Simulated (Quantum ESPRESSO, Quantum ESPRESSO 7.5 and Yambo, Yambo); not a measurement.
# Excitons of WO3 (P4/nmm): kernels and approximations

Wanted: excitons and ε₂ of WO3 (P4/nmm), with cost.

Calculated with Quantum ESPRESSO 7.5 and Yambo 5.3.0; PBEsol and many-body steps on it, plane waves.

This is a report of a sequence of runs, with most program output left out.

The database entry behind the starting cell lists a temperature of 1200 K, so it need not match the best structure at ambient conditions.

## (1) Set-up

Symmetry: P4/nmm, No. 129, tetragonal system. The conventional cell has a = 5.303 Å, b = 5.303 Å, c = 3.935 Å, α = 90.00°, β = 90.00°, γ = 90.00°. Nearest to W lie 6 O at 1.75 to 2.18 Å. Nearest to O lie 2 W at 1.89 Å. Nearest to O lie 2 W at 1.75 to 2.18 Å. Farther neighbours and most contacts between anions are not listed.

Geometry: measured (diffraction); atoms relaxed with PBEsol. The runs that relaxed it are not among those shown. Spin-orbit coupling is left out unless a step names it.

## (2) Empty states on the mesh, 2×2×4 mesh, 195 bands

This step: Quantum ESPRESSO 7.5; DFT, PBEsol, plane waves, norm-conserving pseudopotentials.

The sums over transitions need many empty states on a uniform mesh; this step solves for them.

Contents of pw.in:

```
&control
  calculation = 'nscf'
  prefix = 'x'
  outdir = 'o'
  pseudo_dir = 'pseudo'
/
&system
  ibrav = 0
  nat = 8
  ntyp = 2
  ecutwfc = 72.0
  nbnd = 195
  force_symmorphic = .true.
/
&electrons
  conv_thr = 1e-9
  electron_maxstep = 80
  diago_full_acc = .true.
  diago_thr_init = 5e-6
/
ATOMIC_SPECIES
  W 183.84 W.upf
  O 15.999 O.upf
CELL_PARAMETERS angstrom
  5.3031000000 0.0000000000 0.0000000000
  0.0000000000 5.3031000000 0.0000000000
  0.0000000000 0.0000000000 3.9348000000
ATOMIC_POSITIONS crystal
  W 0.5000000000 0.0000000000 0.9345069665
  W 0.0000000000 0.5000000000 0.0654930335
  O 0.2500000000 0.7500000000 0.0000000000
  O 0.7500000000 0.7500000000 0.0000000000
  O 0.7500000000 0.2500000000 0.0000000000
  O 0.2500000000 0.2500000000 0.0000000000
  O 0.5000000000 0.0000000000 0.4894720583
  O 0.0000000000 0.5000000000 0.5105279417
K_POINTS automatic
  2 2 4 0 0 0
```

On the command line:

```
> OMP_NUM_THREADS=1 mpirun -n 4 pw.x -nk 4 -in pw.in > pw.out
```

Run time: 66 s. Hardware: 4 MPI ranks of Arm Neoverse V1, shared host; peak memory 0.78 GiB; 4.4 min of CPU time.

Numbers from this step:

| Property | Result |
| --- | --- |
| gap | 0.5858 eV |
| k of the valence top | 0, 0, -0.5 |
| k of the conduction bottom | 0, 0, 0 |
| least direct gap | 0.5936 eV |
| k points computed | 9 |
| lowest point of the top converged band, above the valence top | 69.0174 eV |

On this mesh the gap is 0.586 eV.

The density comes from a self-consistent run that is not shown.

## (3) Conversion and set-up

This step: Yambo 5.3.0; conversion and set-up on PBEsol, plane waves, norm-conserving pseudopotentials.

The states are converted to the many-body program's format and the q mesh is built.

On the command line:

```
> (cd o/x.save; p2y > p2y.log; mv SAVE ../..); yambo > setup.log
```

## (4) Screening and self-energy, 2×2×4 mesh, 195 bands, screening to 122.5 eV

Now the one-shot GW correction: screening in the RPA, then the self-energy of the levels asked for.

This step: G0W0 on PBEsol, plane waves, norm-conserving pseudopotentials.

Contents of gw1.in:

```
HF_and_locXC
gw0
dyson
ppa
em1d
rim_cut
RandQpts= 1000000
RandGvec= 1 RL
EXXRLvcs= 72 Ry
VXCRLvcs= 288 Ry
Chimod= "HARTREE"
% BndsRnXp
 1 | 195 |
%
NGsBlkXp= 9 Ry
% LongDrXp
 1 | 1 | 1 |
%
% GbndRnge
 1 | 195 |
%
DysSolver= "n"
ExtendOut
PPAPntXp= 27.21138 eV
% QPkrange
 1 | 9 | 22 | 38 |
%
```

On the command line:

```
> OMP_NUM_THREADS=1 mpirun -n 4 yambo -F gw1.in -J gw1 -C gw1 > gw1.log
```

This step gave:

```yaml
g0w0_gap_on_the_mesh: 1.712 eV
starting_gap_on_the_mesh: 0.5858 eV
k_of_the_valence_top: 0, 0, -0.5
k_of_the_conduction_bottom: 0, 0, 0
least_direct_g0w0_gap_on_the_computed_points: 1.721 eV
```

The gap on the mesh goes from 0.59 eV to 1.71 eV, a correction of +1.13 eV.

The gap opens by 1.126 eV; the next steps shift the empty bands rigidly by 1.128 eV.

## (5) Excitons

Light makes an electron and a hole together. The Bethe-Salpeter equation adds their screened attraction and their exchange, in a window of bands around the gap.

This step: Bethe-Salpeter equation on PBEsol with a scissors shift, plane waves, norm-conserving pseudopotentials.

Contents of bse3.in:

```
optics
bss
bse
em1s
dipoles
rim_cut
RandQpts= 1000000
RandGvec= 1 RL
Chimod= "HARTREE"
BSKmod= "SEX"
BSEmod= "resonant"
BSSmod= "d"
BSENGexx= 30 Ry
BSENGBlk= 6 Ry
% BSEQptR
 1 | 1 |
%
% BSEBands
 17 | 40 |
%
% BEnRange
 0 | 7 | eV
%
% BDmRange
 0.1 | 0.1 | eV
%
BEnSteps= 141
% BLongDir
 1 | 0 | 0 |
%
% BndsRnXs
 1 | 107 |
%
NGsBlkXs= 6 Ry
% LongDrXs
 1 | 1 | 1 |
%
% KfnQP_E
 1.128 | 1.0 | 1.0 |
%
WRbsWF
```

On the command line:

```
> OMP_NUM_THREADS=1 mpirun -n 4 yambo -F bse3.in -J bse3 -C bse3 > bse3.log
```

This step gave:

- transitions in the window: 2048
- direct gap of the transition levels: 1.722 eV
- lowest state: 1.036 eV
- first strong exciton (over a fiftieth of the strongest listed): 1.702 eV
- binding of the lowest state below the direct gap: 0.6851 eV
- Coulomb term of one mesh cell: 0.2721 eV

The lowest state lies at 1.036 eV, 0.685 eV under the direct gap.

Lines within 3 meV are set at the lowest of them, and the highest group, which the list may cut short, is left out. Lines of the exciton spectrum (strongest = 100):

```tsv
position (eV)	lines merged	strength, relative
1.036	1	0.0
1.572	2	0.0
1.702	2	3.9
1.712	1	0.0
2.211	2	100
2.356	2	0.3
2.389	2	0.0
2.400	1	0.0
2.469	2	0.0
2.731	2	0.0
2.742	2	0.0
2.873	2	0.0
2.888	1	0.0
2.906	1	0.0
```

The ε₂ has structure finer than the step of the table below, so its rows give means over 0.2 eV, whole bins alone (the curve runs from 0 to 7 eV). Peaks (eV: height): BSE 2.20: 87.3, 3.60: 15.5, 4.90: 14.8; no electron-hole interaction 2.90: 80.7, 5.30: 17.1.

Field along x; broadening 0.1 eV; transition window only. Limits: finite bands, cutoff and mesh; no spin-orbit coupling; coarse k mesh. Table of ε₂ by photon energy; means over each step:

```tsv
photon energy (eV)	BSE	no electron-hole interaction
0.2	0.282	0.161
0.4	0.343	0.185
0.6	0.427	0.216
0.8	0.551	0.256
1.0	0.746	0.309
1.2	1.08	0.383
1.4	1.81	0.492
1.6	4.34	0.671
1.8	7.28	1.06
2.0	19.5	2.13
2.2	68.3	2.40
2.4	23.4	4.36
2.6	6.27	13.3
2.8	3.14	49.5
3.0	2.62	42.8
3.2	2.76	9.17
3.4	5.04	3.98
3.6	13.0	3.06
3.8	12.6	6.14
4.0	9.42	6.93
4.2	3.38	8.91
4.4	3.85	4.88
4.6	10.6	3.71
4.8	11.5	2.85
5.0	11.1	5.24
5.2	8.73	12.3
5.4	6.07	15.1
5.6	4.53	12.1
5.8	3.67	7.54
6.0	2.34	5.69
6.2	1.34	6.88
6.4	1.27	5.58
6.6	1.69	3.97
6.8	2.02	2.60
```

## (6) Levels from G0W0

This step: Bethe-Salpeter equation on PBEsol with G0W0 levels, plane waves, norm-conserving pseudopotentials.

Contents of bse4.in:

```
optics
bss
bse
em1s
dipoles
rim_cut
RandQpts= 1000000
RandGvec= 1 RL
Chimod= "HARTREE"
BSKmod= "SEX"
BSEmod= "resonant"
BSSmod= "d"
BSENGexx= 30 Ry
BSENGBlk= 6 Ry
% BSEQptR
 1 | 1 |
%
% BSEBands
 22 | 38 |
%
% BEnRange
 0 | 5 | eV
%
% BDmRange
 0.1 | 0.1 | eV
%
BEnSteps= 101
% BLongDir
 1 | 0 | 0 |
%
% BndsRnXs
 1 | 107 |
%
NGsBlkXs= 6 Ry
% LongDrXs
 1 | 1 | 1 |
%
KfnQPdb= "E < ./gw1/ndb.QP"
WRbsWF
```

On the command line:

```
> OMP_NUM_THREADS=1 mpirun -n 4 yambo -F bse4.in -J bse4,bse3_W -C bse4 > bse4.log
```

Numbers from this step:

| Item | Value |
| --- | --- |
| transitions in the window | 1056 |
| direct gap of the transition levels | 1.721 eV |
| lowest state | 1.038 eV |
| first strong exciton (over a fiftieth of the strongest listed) | 1.727 eV |
| binding of the lowest state below the direct gap | 0.6836 eV |
| Coulomb term of one mesh cell | 0.2721 eV |

The lowest state lies at 1.038 eV, 0.684 eV under the direct gap.

Field along x; broadening 0.1 eV; transition window only. Limits: finite bands, cutoff and mesh; no spin-orbit coupling; coarse k mesh. ε₂ against photon energy; read off at these points:

```tsv
photon energy (eV)	BSE	no electron-hole interaction
0.00	0.208	0.127
0.15	0.236	0.139
0.25	0.258	0.149
0.40	0.298	0.165
0.55	0.347	0.185
0.70	0.412	0.208
0.80	0.467	0.226
0.95	0.573	0.259
1.10	0.726	0.300
1.20	0.869	0.334
1.35	1.20	0.397
1.50	1.87	0.485
1.60	2.93	0.566
1.75	5.67	0.756
1.90	5.57	1.21
2.05	10.8	2.23
2.15	22.4	1.85
2.30	84.1	2.11
2.45	34.3	3.30
2.55	14.7	5.07
2.70	6.14	12.2
2.85	3.47	27.8
2.95	2.68	65.2
3.10	2.19	42.0
3.25	2.55	11.9
3.40	2.49	5.43
3.50	3.12	3.93
3.65	7.83	2.79
3.75	15.2	2.68
3.80	13.8	2.86
3.90	11.1	4.13
4.05	7.97	8.45
4.20	8.36	7.57
4.30	7.18	9.80
4.45	3.43	4.72
4.60	4.09	2.96
4.75	11.3	3.81
4.80	13.2	3.56
4.85	11.1	3.55
5.00	8.49	3.25
```

The program warns that the window of bands cuts a degenerate level, which breaks the symmetry of states and spectrum.

## (7) Triplet (no exchange term)

This step: Bethe-Salpeter equation on PBEsol with a scissors shift, plane waves, norm-conserving pseudopotentials.

bse5.in, as its differences from bse4.in of step 6:

```diff
@@ -12,3 +12,3 @@
 BSSmod= "d"
-BSENGexx= 30 Ry
+BSENGexx= 1 RL
 BSENGBlk= 6 Ry
@@ -37,3 +37,5 @@
 %
-KfnQPdb= "E < ./gw1/ndb.QP"
+% KfnQP_E
+ 1.128 | 1.0 | 1.0 |
+%
 WRbsWF
```

On the command line:

```
> OMP_NUM_THREADS=1 mpirun -n 4 yambo -F bse5.in -J bse5,bse3_W -C bse5 > bse5.log
```

The lowest triplet lies at 1.011 eV; without spin-orbit coupling triplets are dark, so no spectrum is read.

The program warns that the window of bands cuts a degenerate level, which breaks the symmetry of states and spectrum.

## (8) Field along z

Contents of bse6.in:

```
optics
bss
bse
em1s
dipoles
rim_cut
RandQpts= 1000000
RandGvec= 1 RL
Chimod= "HARTREE"
BSKmod= "SEX"
BSEmod= "resonant"
BSSmod= "h"
BSENGexx= 30 Ry
BSENGBlk= 6 Ry
% BSEQptR
 1 | 1 |
%
% BSEBands
 17 | 40 |
%
% BEnRange
 0 | 7 | eV
%
% BDmRange
 0.1 | 0.1 | eV
%
BEnSteps= 141
% BLongDir
 0 | 0 | 1 |
%
% BndsRnXs
 1 | 107 |
%
NGsBlkXs= 6 Ry
% LongDrXs
 1 | 1 | 1 |
%
% KfnQP_E
 1.128 | 1.0 | 1.0 |
%
BSHayTrs= -0.02
```

On the command line:

```
> OMP_NUM_THREADS=1 mpirun -n 4 yambo -F bse6.in -J bse6,bse3_W -C bse6 > bse6.log
```

Numbers from this step:

| Quantity | Value |
| --- | --- |
| transitions in the window | 2048 |
| direct gap of the transition levels | 1.722 eV |

## (9) Beyond Tamm-Dancoff

Contents of bse7.in:

```
optics
bss
bse
em1s
dipoles
rim_cut
RandQpts= 1000000
RandGvec= 1 RL
Chimod= "HARTREE"
BSKmod= "SEX"
BSEmod= "coupling"
BSSmod= "d"
BSENGexx= 30 Ry
BSENGBlk= 6 Ry
% BSEQptR
 1 | 1 |
%
% BSEBands
 22 | 38 |
%
% BEnRange
 0 | 5 | eV
%
% BDmRange
 0.1 | 0.1 | eV
%
BEnSteps= 101
% BLongDir
 1 | 0 | 0 |
%
% BndsRnXs
 1 | 107 |
%
NGsBlkXs= 6 Ry
% LongDrXs
 1 | 1 | 1 |
%
% KfnQP_E
 1.128 | 1.0 | 1.0 |
%
WRbsWF
```

On the command line:

```
> OMP_NUM_THREADS=1 mpirun -n 4 yambo -F bse7.in -J bse7,bse3_W -C bse7 > bse7.log
```

Numbers from this step:

| Property | Result |
| --- | --- |
| transitions in the window | 1056 |
| direct gap of the transition levels | 1.722 eV |
| lowest state | 1.037 eV |
| first strong exciton (over a fiftieth of the strongest listed) | 1.704 eV |
| binding of the lowest state below the direct gap | 0.6846 eV |
| Coulomb term of one mesh cell | 0.2721 eV |

The lowest state lies at 1.037 eV, 0.685 eV under the direct gap.

The program warns that the window of bands cuts a degenerate level, which breaks the symmetry of states and spectrum.

## (10) Finite momentum (q 2)

bse8.in, as its differences from bse7.in of step 9:

```diff
@@ -10,3 +10,3 @@
 BSKmod= "SEX"
-BSEmod= "coupling"
+BSEmod= "resonant"
 BSSmod= "d"
@@ -15,6 +15,6 @@
 % BSEQptR
- 1 | 1 |
+ 2 | 2 |
 %
 % BSEBands
- 22 | 38 |
+ 23 | 38 |
 %
```

On the command line:

```
> OMP_NUM_THREADS=1 mpirun -n 4 yambo -F bse8.in -J bse8,bse3_W -C bse8 > bse8.log
```

This step gave:

```yaml
transitions_in_the_window: 960
lowest_state: 1.038 eV
first_strong_exciton_over_a_fiftieth_of_the_strongest_listed: 1.038 eV
```

The lowest state lies at 1.038 eV.

Longitudinal response along q; broadening 0.1 eV; transition window only; momentum transfer q number 2. Limits: finite bands, cutoff and mesh; no spin-orbit coupling; coarse k mesh; exciton not shown settled in the k mesh. ε₂ against photon energy; read off at these points:

```tsv
photon energy (eV)	BSE	no electron-hole interaction
0.00	0.00969	0.0159
0.15	0.0102	0.0168
0.25	0.0105	0.0174
0.40	0.0111	0.0184
0.55	0.0117	0.0196
0.70	0.0123	0.0209
0.80	0.0128	0.0218
0.95	0.0136	0.0233
1.10	0.0145	0.0250
1.20	0.0151	0.0262
1.35	0.0162	0.0283
1.50	0.0174	0.0306
1.60	0.0183	0.0323
1.75	0.0199	0.0353
1.90	0.0217	0.0388
2.05	0.0240	0.0430
2.15	0.0258	0.0462
2.30	0.0291	0.0520
2.45	0.0336	0.0594
2.55	0.0375	0.0655
2.70	0.0456	0.0774
2.85	0.0591	0.0947
2.95	0.0742	0.111
3.10	0.121	0.152
3.25	0.275	0.240
3.40	0.776	0.517
3.50	0.978	1.14
3.55	1.02	1.57
3.65	0.512	1.67
3.80	0.195	1.08
3.90	0.141	0.636
4.05	0.116	0.727
4.20	0.116	1.61
4.30	0.127	1.51
4.45	0.161	0.621
4.60	0.242	0.462
4.75	0.448	0.524
4.85	0.878	0.662
5.00	1.09	1.01
```

The program warns that the window of bands cuts a degenerate level, which breaks the symmetry of states and spectrum.

## (11) Finite momentum (q 3)

bse9.in, as its differences from bse8.in of step 10:

```diff
@@ -15,3 +15,3 @@
 % BSEQptR
- 2 | 2 |
+ 3 | 3 |
 %
```

On the command line:

```
> OMP_NUM_THREADS=1 mpirun -n 4 yambo -F bse9.in -J bse9,bse3_W -C bse9 > bse9.log
```

This step gave:

| Quantity | Value |
| --- | --- |
| transitions in the window | 960 |
| lowest state | 1.038 eV |
| first strong exciton (over a fiftieth of the strongest listed) | 2.746 eV |

The lowest state lies at 1.038 eV.

Longitudinal response along q; broadening 0.1 eV; transition window only; momentum transfer q number 3. Limits: finite bands, cutoff and mesh; no spin-orbit coupling; coarse k mesh; exciton not shown settled in the k mesh. ε₂ against photon energy; read off at these points:

```tsv
photon energy (eV)	BSE	no electron-hole interaction
0.00	0.00600	0.00949
0.15	0.00631	0.0100
0.25	0.00653	0.0104
0.40	0.00690	0.0110
0.55	0.00731	0.0117
0.70	0.00777	0.0125
0.80	0.00810	0.0130
0.95	0.00868	0.0139
1.10	0.00934	0.0150
1.20	0.00985	0.0157
1.35	0.0107	0.0171
1.50	0.0118	0.0186
1.60	0.0127	0.0198
1.75	0.0144	0.0220
1.90	0.0167	0.0248
2.05	0.0201	0.0284
2.15	0.0236	0.0317
2.30	0.0324	0.0387
2.45	0.0530	0.0510
2.55	0.0882	0.0658
2.70	0.281	0.120
2.85	0.342	0.349
2.90	0.380	0.495
2.95	0.337	0.534
3.10	0.108	0.536
3.25	0.0578	0.192
3.40	0.0451	0.104
3.50	0.0428	0.0879
3.65	0.0441	0.0824
3.80	0.0497	0.0874
3.90	0.0562	0.0949
4.05	0.0724	0.113
4.20	0.104	0.144
4.30	0.144	0.176
4.45	0.302	0.263
4.60	0.813	0.485
4.75	1.52	1.35
4.85	1.10	2.32
5.00	0.846	1.89
```

The program warns that the window of bands cuts a degenerate level, which breaks the symmetry of states and spectrum.

## (12) RPA with local fields (no direct term)

Contents of bse10.in:

```
optics
bss
bse
em1s
dipoles
rim_cut
RandQpts= 1000000
RandGvec= 1 RL
Chimod= "HARTREE"
BSKmod= "HARTREE"
BSEmod= "resonant"
BSSmod= "h"
BSENGexx= 30 Ry
BSENGBlk= 6 Ry
% BSEQptR
 1 | 1 |
%
% BSEBands
 17 | 40 |
%
% BEnRange
 0 | 7 | eV
%
% BDmRange
 0.1 | 0.1 | eV
%
BEnSteps= 141
% BLongDir
 1 | 0 | 0 |
%
% BndsRnXs
 1 | 107 |
%
NGsBlkXs= 6 Ry
% LongDrXs
 1 | 1 | 1 |
%
% KfnQP_E
 1.128 | 1.0 | 1.0 |
%
BSHayTrs= -0.02
```

On the command line:

```
> OMP_NUM_THREADS=1 mpirun -n 4 yambo -F bse10.in -J bse10,bse3_W -C bse10 > bse10.log
```

Numbers from this step:

* transitions in the window: 2048
* direct gap of the transition levels: 1.722 eV

## (13) Bands beyond the database

Contents of bse11.in:

```
optics
bss
bse
em1s
dipoles
rim_cut
RandQpts= 1000000
RandGvec= 1 RL
Chimod= "HARTREE"
BSKmod= "SEX"
BSEmod= "resonant"
BSSmod= "d"
BSENGexx= 30 Ry
BSENGBlk= 6 Ry
% BSEQptR
 1 | 1 |
%
% BSEBands
 32 | 215 |
%
% BEnRange
 0 | 5 | eV
%
% BDmRange
 0.1 | 0.1 | eV
%
BEnSteps= 101
% BLongDir
 1 | 0 | 0 |
%
% BndsRnXs
 1 | 107 |
%
NGsBlkXs= 6 Ry
% LongDrXs
 1 | 1 | 1 |
%
% KfnQP_E
 1.128 | 1.0 | 1.0 |
%
WRbsWF
```

On the command line:

```
> OMP_NUM_THREADS=1 mpirun -n 4 yambo -F bse11.in -J bse11,bse3_W -C bse11 > bse11.log
```

The run stopped with an error.

The program's words: [ERROR] STOP signal received while in[08.01.03] Loading Dipoles @q1 [ERROR] [DIP] Header not correct or missing while reading dipoles

The fault put into this input: bands beyond the database.

## (14) Empty states on the mesh, 4×4×4 mesh, 73 bands

This step: Quantum ESPRESSO 7.5; DFT, PBEsol, plane waves, norm-conserving pseudopotentials.

pw.in: that of step 2 with these lines changed.

```diff
@@ -11,3 +11,3 @@
   ecutwfc = 72.0
-  nbnd = 195
+  nbnd = 73
   force_symmorphic = .true.
@@ -37,2 +37,2 @@
 K_POINTS automatic
-  2 2 4 0 0 0
+  4 4 4 0 0 0
```

On the command line:

```
> OMP_NUM_THREADS=1 mpirun -n 4 pw.x -nk 4 -in pw.in > pw.out
```

It took 25 s on 4 MPI ranks; peak memory 0.49 GiB.

This step gave:

| Quantity | Value |
| --- | --- |
| gap | 0.5858 eV |
| k of the valence top | 0, 0, -0.5 |
| k of the conduction bottom | 0, 0, 0 |
| least direct gap | 0.5936 eV |
| k points computed | 18 |
| lowest point of the top converged band, above the valence top | 25.37 eV |

On this mesh the gap is 0.586 eV.

## (15) Conversion and set-up

This step: Yambo 5.3.0; conversion and set-up on PBEsol, plane waves, norm-conserving pseudopotentials.

On the command line:

```
> (cd o/x.save; p2y > p2y.log; mv SAVE ../..); yambo > setup.log
```

## (16) k mesh (4×4×4)

This step: Bethe-Salpeter equation on PBEsol with a scissors shift, plane waves, norm-conserving pseudopotentials.

Contents of bse13.in:

```
optics
bss
bse
em1s
dipoles
rim_cut
RandQpts= 1000000
RandGvec= 1 RL
Chimod= "HARTREE"
BSKmod= "SEX"
BSEmod= "resonant"
BSSmod= "h"
BSENGexx= 30 Ry
BSENGBlk= 4 Ry
% BSEQptR
 1 | 1 |
%
% BSEBands
 18 | 40 |
%
% BEnRange
 0 | 6 | eV
%
% BDmRange
 0.1 | 0.1 | eV
%
BEnSteps= 121
% BLongDir
 1 | 0 | 0 |
%
% BndsRnXs
 1 | 73 |
%
NGsBlkXs= 4 Ry
% LongDrXs
 1 | 1 | 1 |
%
% KfnQP_E
 1.128 | 1.0 | 1.0 |
%
BSHayTrs= -0.02
```

On the command line:

```
> OMP_NUM_THREADS=1 mpirun -n 4 yambo -F bse13.in -J bse13 -C bse13 > bse13.log
```

This step gave:

```yaml
transitions_in_the_window: 7680
direct_gap_of_the_transition_levels: 1.722 eV
```

The window of bands is narrower than in the first exciton run, so this row is not like for like with it.

The program warns that the window of bands cuts a degenerate level, which breaks the symmetry of states and spectrum.

## (17) Empty states on the mesh, 4×4×6 mesh, 73 bands

This step: Quantum ESPRESSO 7.5; DFT, PBEsol, plane waves, norm-conserving pseudopotentials.

pw.in: that of step 14 with these lines changed.

```diff
@@ -37,2 +37,2 @@
 K_POINTS automatic
-  4 4 4 0 0 0
+  4 4 6 0 0 0
```

On the command line:

```
> OMP_NUM_THREADS=1 mpirun -n 4 pw.x -nk 4 -in pw.in > pw.out
```

Wall time 32 s (4 MPI ranks); peak memory 0.49 GiB.

Numbers from this step:

```yaml
gap: 0.5858 eV
k_of_the_valence_top: 0, 0, -0.5
k_of_the_conduction_bottom: 0, 0, 0
least_direct_gap: 0.5936 eV
k_points_computed: 24
lowest_point_of_the_top_converged_band_above_the_valence_top: 25.37 eV
```

On this mesh the gap is 0.586 eV.

[end of part 1 of 2]

[Paths, hosts, dates, memory and timing lines, banners, echoed tables and standing remarks are left out of the program output.]

[Logs are printed without paths, hosts, clocks, repeated set-up lines and the standing remarks that a program may print on its own settings, such as how far it seeks lower states.]

[Runs of the session that timed out or met a known fault of the program may be left out.]

[Hosts, paths, dates, database ids (printed as entryN), source tags and the programs' standing remarks are cut or masked in the printed files.]
